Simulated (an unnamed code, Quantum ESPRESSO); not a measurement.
# MgO: band edges in two programs, part 2 of 5

Aim: do two plane-wave programs agree on the gap, masses and deformation potentials of MgO?

Quantum ESPRESSO 7.5 and the unnamed code; DFT PBEsol, scalar-relativistic, plane waves, PseudoDojo norm-conserving pseudopotentials.

So far, gap on the ground-state mesh (eV): step 2 (ground state, Quantum ESPRESSO) 3.31.

### Step 3. Bands over the whole zone, Quantum ESPRESSO

A mesh of 18×18×14 points at fixed density shows where the extrema lie and feeds the interpolation.

nscf.in reads:

```
&CONTROL
  verbosity = 'high'
  calculation = 'nscf'
  prefix      = 'x'
  outdir      = './tmp'
  pseudo_dir  = './pseudo'
/
&SYSTEM
  nbnd = 26
  ibrav       = 0
  nat         = 4
  ntyp        = 2
  ecutwfc     = 84.0
  occupations = 'fixed'
/
&ELECTRONS
  diago_full_acc = .true.
  diago_thr_init = 1.0d-9
  conv_thr         = 1.0d-12
  mixing_beta      = 0.7
  electron_maxstep = 100
/
ATOMIC_SPECIES
 Mg     24.3050  Mg.upf
 O      15.9990  O.upf
CELL_PARAMETERS angstrom
     3.492436128    0.000000000    0.000000000
    -1.746218064    3.024538408    0.000000000
     0.000000000    0.000000000    4.194192828
ATOMIC_POSITIONS crystal
 Mg     0.666666667   0.333333333   0.750000000
 Mg     0.333333333   0.666666667   0.250000000
 O      0.666666667   0.333333333   0.250000000
 O      0.333333333   0.666666667   0.750000000
K_POINTS automatic
 18 18 14 0 0 0
```

On the command line:

```console
$ OMP_NUM_THREADS=1 mpirun -n 4 pw.x -nk 4 -in nscf.in > nscf.out
```

The program printed:

```text
[banner, memory and clock lines left out]
Program PWSCF v.7.5

     Atomic positions and unit cell read from directory:
     ./tmp/x.save/

     Message from routine setup:
     using ibrav=0 with symmetry is DISCOURAGED, use correct ibrav instead

     G-vector sticks info

     bravais-lattice index     =            0
     lattice parameter (alat)  =       6.5997  a.u.
     unit-cell volume          =     298.9734 (a.u.)^3
     number of atoms/cell      =            4
     number of atomic types    =            2
     number of electrons       =        32.00
     number of Kohn-Sham states=           26
     kinetic-energy cutoff     =      84.0000  Ry
     charge density cutoff     =     336.0000  Ry
     Exchange-correlation= PBESOL
                           (   1   4  10   8   0   0   0)

     celldm(1)=   6.599748  celldm(2)=   0.000000  celldm(3)=   0.000000
     celldm(4)=   0.000000  celldm(5)=   0.000000  celldm(6)=   0.000000

     crystal axes: (cart. coord. in units of alat)
               a(1) = (   1.000000   0.000000   0.000000 )
               a(2) = (  -0.500000   0.866025   0.000000 )
               a(3) = (   0.000000   0.000000   1.200936 )

     reciprocal axes: (cart. coord. in units 2 pi/alat)
               b(1) = (  1.000000  0.577350 -0.000000 )
               b(2) = (  0.000000  1.154701  0.000000 )
               b(3) = (  0.000000 -0.000000  0.832684 )

     PseudoPot. # 1 for Mg read from file:
     ./pseudo/Mg.upf
     Pseudo is Norm-conserving, Zval = 10.0
     Using radial grid of 1510 points,  4 beta functions with:
                l(1) =   0
                l(2) =   0
                l(3) =   1
                l(4) =   1

     PseudoPot. # 2 for O  read from file:
     ./pseudo/O.upf
     Pseudo is Norm-conserving + core correction, Zval =  6.0
     Using radial grid of  936 points,  5 beta functions with:
                l(1) =   0
                l(2) =   0
                l(3) =   1
                l(4) =   1
                l(5) =   2

     atomic species   valence    mass     pseudopotential
     Mg               10.00    24.30500     Mg( 1.00)
     O                 6.00    15.99900     O ( 1.00)

     24 Sym. Ops., with inversion, found (12 have fractional translation)

   Cartesian axes

     site n.     atom                  positions (alat units)
         1        Mg     tau(   1) = (   0.5000000   0.2886751   0.9007021  )
         2        Mg     tau(   2) = (  -0.0000000   0.5773503   0.3002340  )
         3        O      tau(   3) = (   0.5000000   0.2886751   0.3002340  )
         4        O      tau(   4) = (  -0.0000000   0.5773503   0.9007021  )

   Crystallographic axes

     site n.     atom                  positions (cryst. coord.)
         1        Mg     tau(   1) = (  0.6666667  0.3333333  0.7500000  )
         2        Mg     tau(   2) = (  0.3333333  0.6666667  0.2500000  )
         3        O      tau(   3) = (  0.6666667  0.3333333  0.2500000  )
         4        O      tau(   4) = (  0.3333333  0.6666667  0.7500000  )

     number of k points=   296
                       cart. coord. in units 2pi/alat
        k(    1) = (   0.0000000   0.0000000   0.0000000), wk =   0.0004409
        k(    2) = (   0.0000000   0.0000000   0.0594774), wk =   0.0008818
        k(    3) = (   0.0000000   0.0000000   0.1189548), wk =   0.0008818
        k(    4) = (   0.0000000   0.0000000   0.1784322), wk =   0.0008818
        k(    5) = (   0.0000000   0.0000000   0.2379096), wk =   0.0008818
        k(    6) = (   0.0000000   0.0000000   0.2973870), wk =   0.0008818
        [...]

                       cryst. coord.
        k(    1) = (   0.0000000   0.0000000   0.0000000), wk =   0.0004409
        k(    2) = (   0.0000000   0.0000000   0.0714286), wk =   0.0008818
        k(    3) = (   0.0000000   0.0000000   0.1428571), wk =   0.0008818
        k(    4) = (   0.0000000   0.0000000   0.2142857), wk =   0.0008818
        k(    5) = (   0.0000000   0.0000000   0.2857143), wk =   0.0008818
        k(    6) = (   0.0000000   0.0000000   0.3571429), wk =   0.0008818
        [...]

     Dense  grid:    31061 G-vectors     FFT dimensions: (  40,  40,  48)

     The potential is recalculated from file :
     ./tmp/x.save/charge-density

     Starting wfcs are   18 randomized atomic wfcs +    8 random wfcs

     Band Structure Calculation
     Davidson diagonalization with overlap

     Computing kpt #:     1  of    74 on this pool

     Computing kpt #:     2  of    74 on this pool

     Computing kpt #:     3  of    74 on this pool

     Computing kpt #:     4  of    74 on this pool

     Computing kpt #:     5  of    74 on this pool

     Computing kpt #:     6  of    74 on this pool

     Computing kpt #:     7  of    74 on this pool

     Computing kpt #:     8  of    74 on this pool

     Computing kpt #:     9  of    74 on this pool

     Computing kpt #:    10  of    74 on this pool

     Computing kpt #:    11  of    74 on this pool

     Computing kpt #:    12  of    74 on this pool

     Computing kpt #:    13  of    74 on this pool

     Computing kpt #:    14  of    74 on this pool

     Computing kpt #:    15  of    74 on this pool

     Computing kpt #:    16  of    74 on this pool

[...]
Computing kpt #:    67  of    74 on this pool

     Computing kpt #:    68  of    74 on this pool

     Computing kpt #:    69  of    74 on this pool

     Computing kpt #:    70  of    74 on this pool

     Computing kpt #:    71  of    74 on this pool

     Computing kpt #:    72  of    74 on this pool

     Computing kpt #:    73  of    74 on this pool

     Computing kpt #:    74  of    74 on this pool

     ethr =  1.00E-09,  avg # of iterations = 25.4

     End of band structure calculation

          k = 0.0000 0.0000 0.0000 (  3899 PWs)   bands (ev):

   -65.9881 -65.9758 -33.0002 -32.9818 -32.9818 -32.9549 -32.9549 -32.9254
   -10.8294  -9.4215   2.3056   4.2221   4.2221   5.1470   5.1470   5.9421
     9.2474  15.2854  17.9649  18.3538  18.3538  21.4495  21.4495  21.5132
    21.5132  22.2388

          k = 0.0000 0.0000 0.0595 (  3899 PWs)   bands (ev):

   -65.9880 -65.9759 -32.9994 -32.9814 -32.9814 -32.9553 -32.9553 -32.9265
   -10.8115  -9.4385   2.3280   4.2328   4.2328   5.1346   5.1346   5.8346
     9.3612  15.1820  18.0703  18.3297  18.3297  21.2868  21.2868  21.6272
    21.6272  22.2804

          k = 0.0000 0.0000 0.1190 (  3911 PWs)   bands (ev):

   -65.9875 -65.9764 -32.9970 -32.9804 -32.9804 -32.9563 -32.9563 -32.9296
   -10.7589  -9.4888   2.3963   4.2645   4.2645   5.0980   5.0980   5.5511
     9.6654  14.8976  18.2766  18.2766  18.3675  20.8871  20.8871  21.9460
    21.9460  22.3951

          k = 0.0000 0.0000 0.1784 (  3923 PWs)   bands (ev):

   -65.9868 -65.9771 -32.9930 -32.9788 -32.9788 -32.9578 -32.9578 -32.9345
   -10.6740  -9.5705   2.5133   4.3160   4.3160   5.0394   5.0394   5.1657
    10.0917  14.4830  18.2347  18.2347  18.8223  20.3923  20.3923  22.4184
    22.4184  22.5474

     [... levels at further points cut ...]
          k = 0.3333 0.5774-0.4163 (  3864 PWs)   bands (ev):

   -65.9811 -65.9811 -33.0101 -33.0101 -32.9768 -32.9768 -32.9356 -32.9356
    -9.7705  -9.7705   2.3432   2.3432   3.4605   3.4605   5.5689   5.5689
    13.9419  13.9419  16.6528  16.6528  18.8826  18.8826  23.3818  23.3818
    24.0706  24.0706

     highest occupied, lowest unoccupied level (ev):     5.9421    9.2474

     XML data file, pseudopotentials, collected wavefunctions
```

Numbers from this step:

```
gap on the band mesh : 3.305 eV
```

### Step 4. Effective masses, Quantum ESPRESSO

Central differences along 13 directions give the curvature at each extremum. Two step lengths are used, which the caption names.

bands.in, as its differences from nscf.in of step 3:

```diff
@@ -2,3 +2,3 @@
   verbosity = 'high'
-  calculation = 'nscf'
+  calculation = 'bands'
   prefix      = 'x'
@@ -34,3 +34,12 @@
  O      0.333333333   0.666666667   0.750000000
-K_POINTS automatic
- 18 18 14 0 0 0
+K_POINTS crystal
+ 159
+   0.000000000  0.000000000  0.000000000 1
+   0.004446708 -0.002223354  0.000000000 1
+   0.000000000  0.003850962  0.000000000 1
+   0.000000000  0.000000000  0.005340212 1
+   0.003144297  0.001150893  0.000000000 1
+   0.003144297 -0.004295190  0.000000000 1
+   0.003144297 -0.001572149  0.003776100 1
+   0.003144297 -0.001572149 -0.003776100 1
+      [... 151 more points cut here ...]
```

On the command line:

```console
$ OMP_NUM_THREADS=1 mpirun -n 4 pw.x -nk 4 -in bands.in > bands.out
```

The program printed:

```text
[banner, memory and clock lines left out]
Program PWSCF v.7.5

     Atomic positions and unit cell read from directory:
     ./tmp/x.save/

     Message from routine setup:
     using ibrav=0 with symmetry is DISCOURAGED, use correct ibrav instead

     G-vector sticks info

     bravais-lattice index     =            0
     lattice parameter (alat)  =       6.5997  a.u.
     unit-cell volume          =     298.9734 (a.u.)^3
     number of atoms/cell      =            4
     number of atomic types    =            2
     number of electrons       =        32.00
     number of Kohn-Sham states=           26
     kinetic-energy cutoff     =      84.0000  Ry
     charge density cutoff     =     336.0000  Ry
     Exchange-correlation= PBESOL
                           (   1   4  10   8   0   0   0)

     celldm(1)=   6.599748  celldm(2)=   0.000000  celldm(3)=   0.000000
     celldm(4)=   0.000000  celldm(5)=   0.000000  celldm(6)=   0.000000

     crystal axes: (cart. coord. in units of alat)
               a(1) = (   1.000000   0.000000   0.000000 )
               a(2) = (  -0.500000   0.866025   0.000000 )
               a(3) = (   0.000000   0.000000   1.200936 )

     reciprocal axes: (cart. coord. in units 2 pi/alat)
               b(1) = (  1.000000  0.577350 -0.000000 )
               b(2) = (  0.000000  1.154701  0.000000 )
               b(3) = (  0.000000 -0.000000  0.832684 )

     PseudoPot. # 1 for Mg read from file:
     ./pseudo/Mg.upf
     Pseudo is Norm-conserving, Zval = 10.0
     Using radial grid of 1510 points,  4 beta functions with:
                l(1) =   0
                l(2) =   0
                l(3) =   1
                l(4) =   1

     PseudoPot. # 2 for O  read from file:
     ./pseudo/O.upf
     Pseudo is Norm-conserving + core correction, Zval =  6.0
     Using radial grid of  936 points,  5 beta functions with:
                l(1) =   0
                l(2) =   0
                l(3) =   1
                l(4) =   1
                l(5) =   2

     atomic species   valence    mass     pseudopotential
     Mg               10.00    24.30500     Mg( 1.00)
     O                 6.00    15.99900     O ( 1.00)

     24 Sym. Ops., with inversion, found (12 have fractional translation)

   Cartesian axes

     site n.     atom                  positions (alat units)
         1        Mg     tau(   1) = (   0.5000000   0.2886751   0.9007021  )
         2        Mg     tau(   2) = (  -0.0000000   0.5773503   0.3002340  )
         3        O      tau(   3) = (   0.5000000   0.2886751   0.3002340  )
         4        O      tau(   4) = (  -0.0000000   0.5773503   0.9007021  )

   Crystallographic axes

     site n.     atom                  positions (cryst. coord.)
         1        Mg     tau(   1) = (  0.6666667  0.3333333  0.7500000  )
         2        Mg     tau(   2) = (  0.3333333  0.6666667  0.2500000  )
         3        O      tau(   3) = (  0.6666667  0.3333333  0.2500000  )
         4        O      tau(   4) = (  0.3333333  0.6666667  0.7500000  )

     number of k points=   159
                       cart. coord. in units 2pi/alat
        k(    1) = (   0.0000000   0.0000000   0.0000000), wk =   0.0125786
        k(    2) = (   0.0044467  -0.0000000   0.0000000), wk =   0.0125786
        k(    3) = (   0.0000000   0.0044467   0.0000000), wk =   0.0125786
        k(    4) = (   0.0000000   0.0000000   0.0044467), wk =   0.0125786
        k(    5) = (   0.0031443   0.0031443   0.0000000), wk =   0.0125786
        k(    6) = (   0.0031443  -0.0031443   0.0000000), wk =   0.0125786
        [...]

                       cryst. coord.
        k(    1) = (   0.0000000   0.0000000   0.0000000), wk =   0.0125786
        k(    2) = (   0.0044467  -0.0022234   0.0000000), wk =   0.0125786
        k(    3) = (   0.0000000   0.0038510   0.0000000), wk =   0.0125786
        k(    4) = (   0.0000000   0.0000000   0.0053402), wk =   0.0125786
        k(    5) = (   0.0031443   0.0011509   0.0000000), wk =   0.0125786
        k(    6) = (   0.0031443  -0.0042952   0.0000000), wk =   0.0125786
        [...]

     Dense  grid:    31061 G-vectors     FFT dimensions: (  40,  40,  48)

     The potential is recalculated from file :
     ./tmp/x.save/charge-density

     Starting wfcs are   18 randomized atomic wfcs +    8 random wfcs

     Band Structure Calculation
     Davidson diagonalization with overlap

     Computing kpt #:     1  of    40 on this pool

     Computing kpt #:     2  of    40 on this pool

     Computing kpt #:     3  of    40 on this pool

     Computing kpt #:     4  of    40 on this pool

     Computing kpt #:     5  of    40 on this pool

     Computing kpt #:     6  of    40 on this pool

     Computing kpt #:     7  of    40 on this pool

     Computing kpt #:     8  of    40 on this pool

     Computing kpt #:     9  of    40 on this pool

     Computing kpt #:    10  of    40 on this pool

     Computing kpt #:    11  of    40 on this pool

     Computing kpt #:    12  of    40 on this pool

     Computing kpt #:    13  of    40 on this pool

     Computing kpt #:    14  of    40 on this pool

     Computing kpt #:    15  of    40 on this pool

     Computing kpt #:    16  of    40 on this pool

[...]
Computing kpt #:    33  of    40 on this pool

     Computing kpt #:    34  of    40 on this pool

     Computing kpt #:    35  of    40 on this pool

     Computing kpt #:    36  of    40 on this pool

     Computing kpt #:    37  of    40 on this pool

     Computing kpt #:    38  of    40 on this pool

     Computing kpt #:    39  of    40 on this pool

     Computing kpt #:    40  of    40 on this pool

     ethr =  1.00E-09,  avg # of iterations = 18.4

     End of band structure calculation

          k = 0.0000 0.0000 0.0000 (  3899 PWs)   bands (ev):

   -65.9881 -65.9758 -33.0002 -32.9818 -32.9818 -32.9549 -32.9549 -32.9254
   -10.8294  -9.4215   2.3056   4.2221   4.2221   5.1470   5.1470   5.9421
     9.2474  15.2854  17.9649  18.3538  18.3538  21.4495  21.4495  21.5132
    21.5132  22.2388

          k = 0.0044-0.0000 0.0000 (  3899 PWs)   bands (ev):

   -65.9881 -65.9758 -33.0002 -32.9818 -32.9818 -32.9549 -32.9549 -32.9254
   -10.8293  -9.4215   2.3057   4.2219   4.2220   5.1466   5.1471   5.9420
     9.2481  15.2858  17.9647  18.3527  18.3541  21.4488  21.4498  21.5123
    21.5123  22.2403

          k = 0.0000 0.0044 0.0000 (  3899 PWs)   bands (ev):

   -65.9881 -65.9758 -33.0002 -32.9818 -32.9818 -32.9549 -32.9549 -32.9254
   -10.8293  -9.4215   2.3057   4.2219   4.2220   5.1466   5.1471   5.9420
     9.2481  15.2858  17.9647  18.3527  18.3541  21.4488  21.4498  21.5123
    21.5123  22.2403

          k = 0.0000 0.0000 0.0044 (  3899 PWs)   bands (ev):

   -65.9881 -65.9758 -33.0002 -32.9818 -32.9818 -32.9549 -32.9549 -32.9254
   -10.8293  -9.4216   2.3057   4.2222   4.2222   5.1470   5.1470   5.9415
     9.2480  15.2848  17.9655  18.3537  18.3537  21.4486  21.4486  21.5139
    21.5139  22.2390

     [... levels at further points cut ...]
          k = 0.3590 0.5517-0.4420 (  3869 PWs)   bands (ev):

   -65.9812 -65.9811 -33.0101 -33.0097 -32.9787 -32.9747 -32.9361 -32.9357
    -9.7771  -9.7683   2.3331   2.3493   3.3605   3.6114   5.5433   5.5661
    13.8285  14.0001  16.6518  16.7271  18.8753  18.9053  22.9377  23.4663
    24.1535  24.2522

     XML data file, pseudopotentials, collected wavefunctions
```

Numbers from this step:

```
gap                             : 3.305 eV
least direct gap at the extrema : 3.305 eV
```

Principal masses from central differences at 0.008 and 0.03 1/Å; none where several bands meet, where no mass tensor could be fitted or where the gap at the point is too small for a parabola; 0.04 and 0.08 1/Å away from Γ, extrapolated to zero step, since the plane-wave count jumps with k. Band extrema:

```
      band  point      k1      k2    k3  valleys in the zone  degeneracy  E - E_VBM (eV)  direct gap there (eV)  m1 (m_e)  m2 (m_e)  m3 (m_e)  DOS mass of one valley (m_e)  conductivity mass (m_e)  non-parabolicity (1/eV)
conduction      Γ       0       0     0                    1           1           3.305                  3.305     0.337     0.337     0.371                         0.348                    0.348                        -
   valence      Γ       0       0     0                    1           1               0                  3.305     0.393      2.03      2.04                          1.18                     0.85                        -
   valence      H  0.3333  0.3333  -0.5                    2           2         -0.3733                  8.373         -         -         -                             -                        -                        -
```

Cartesian directions of the cell. Directional masses, by row:

```
      band  point  branch from the edge  offset from the edge (eV)  m along 100 (m_e)  m along 010 (m_e)  m along 001 (m_e)  m along 110 (m_e)  m along 101 (m_e)  m along 011 (m_e)  m along 111 (m_e)
conduction      Γ                     1                          0              0.337              0.337              0.371              0.337              0.353              0.353              0.348
   valence      Γ                     1                          0               2.02               2.02              0.391               2.02               0.66               0.66              0.852
   valence      H                     1                          0               2.54               2.54               1.06               2.54               5.78               5.78               9.12
   valence      H                     2                          0               2.54               2.54               1.06               2.54              0.858              0.858              0.956
```

The refined gap is 3.305 eV, within a few meV of the value on the ground-state mesh.

(Part 2 of 5 ends here.)

[Launcher and loader lines and one remark on files are left out of these logs.]

[Logs are printed without paths, hosts, clocks, repeated set-up lines and the standing remarks that a program may print on its own settings, such as how far it seeks lower states.]

[Hosts, paths, dates, database ids (printed as entryN), source tags and the programs' standing remarks are cut or masked in the printed files.]
